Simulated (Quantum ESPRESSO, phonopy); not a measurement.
## BN: optical frequency at Gamma without the LO-TO term, mode 4 against V/V0, fitted and tested on a withheld row

The database entry behind the starting cell differs from later determinations by our own check (about 0.3 % short, minor phase), so it need not match the best structure at ambient conditions.

System: BN, 2 B and 2 N in the cell, space group P6_3/mmc. Cell as run: a = 2.492, b = 2.492, c = 6.464 Å, angles 90.0, 90.0, 120.0°, 4 atoms. From the study “BN (P6_3/mmc): a volume series of phonon spectra”.

Method: DFT LDA, scalar-relativistic, plane waves, GBRV ultrasoft pseudopotentials (Quantum ESPRESSO 7.5). Settings shared by all rows: cutoff 45 Ry. The q-mesh is coarse, and the expansion can converge slowly with it.

Computed values, one withheld:

```
 V/V0  optical frequency at Gamma without the LO-TO term, mode 4 (cm⁻¹)
 0.97                                                             59.34
0.985                                                             55.28
    1                                                                 ?
1.015                                                             47.41
 1.03                                                             44.05
 1.05                                                             40.31
```

**Question.** Choose a law, fit it, and give the withheld optical frequency at Gamma without the LO-TO term, mode 4 (V/V0 = 1).

**Law.** A mode with a constant Grüneisen parameter γ obeys ln ω = const − γ ln V, a straight line in u = ln(V/1.015). In symbols, ln ω = c0 + c1 u, with optical frequency at Gamma without the LO-TO term, mode 4 in cm⁻¹.

**Fit.** Least squares on 5 rows: the means are -0.0053556 for u and 3.88728 for ln ω; the sums about the means are Sxx = 0.0041777 and Sxy = -0.0206034. So c1 = Sxy/Sxx = -4.9318 and c0 = 3.88728 − c1 × (-0.0053556) = 3.8609.

```
 V/V0          u    ln ω  computed     fit  computed − fit
 0.97  -0.045348  4.0833     59.34  59.415          -0.075
0.985  -0.030002  4.0124     55.28  55.084           0.196
1.015          0  3.8588     47.41  47.508          -0.098
 1.03    0.01467  3.7853     44.05  44.192          -0.142
 1.05   0.033902  3.6966     40.31  40.193           0.117
```

The slope gives γ = −c1 = 4.93: the frequency falls as the cell expands.

**Prediction.** At V/V0 = 1, u = -0.014889, the fit gives ln ω = 3.9343, so the law predicts 51.128 cm⁻¹. The computed value is 51.32 cm⁻¹, 0.192 above the prediction (0.4 % of it). The row lies between fitted rows, so this is an interpolation.

Measured cost of this study's runs, whether or not they are used above (LDA, BN, cutoff 45 Ry), on shared hosts:

| program | run | atoms | k-mesh | supercell | hardware | runs | wall time |
| --- | --- | --- | --- | --- | --- | --- | --- |
| Quantum ESPRESSO's pw.x | SCF | 4 | 9×9×4 | – | 8 MPI ranks of Arm Neoverse V1 | 1 | 2.2 s |
| Quantum ESPRESSO's pw.x | cell relaxation | 4 | 12×12×4 | – | 8 MPI ranks of Arm Neoverse V1 | 6 | 8.4 to 25 s each |
| Quantum ESPRESSO's pw.x | SCF | 4 | 12×12×4 | – | 8 MPI ranks of Arm Neoverse V1 | 6 | 3.3 to 3.9 s each |
| Quantum ESPRESSO's ph.x | phonons by linear response | 4 | 12×12×4 | – | 8 MPI ranks of Arm Neoverse V1 | 6 | 51 to 57 s each |
| Quantum ESPRESSO's pw.x | SCF | 72 in the unit cell | 3×3×2 | 3×3×2 | 4 MPI ranks of Arm Neoverse V1 | 6 | 16 to 19 min each |
| Quantum ESPRESSO's pw.x | SCF | 72 in the unit cell | 3×3×1 | 3×3×2 | 4 MPI ranks of Arm Neoverse V1 | 1 | 13 min |

Each time is that of one step. Some steps read the files of earlier runs, which need not all be listed here.

[Logs are printed without paths, hosts, clocks, repeated set-up lines and the standing remarks that a program may print on its own settings, such as how far it seeks lower states.]

[Hosts, paths, dates, database ids (printed as entryN), source tags and the programs' standing remarks are cut or masked in the printed files.]

[A step with changed settings may run another functional than the one named; its input shows which.]
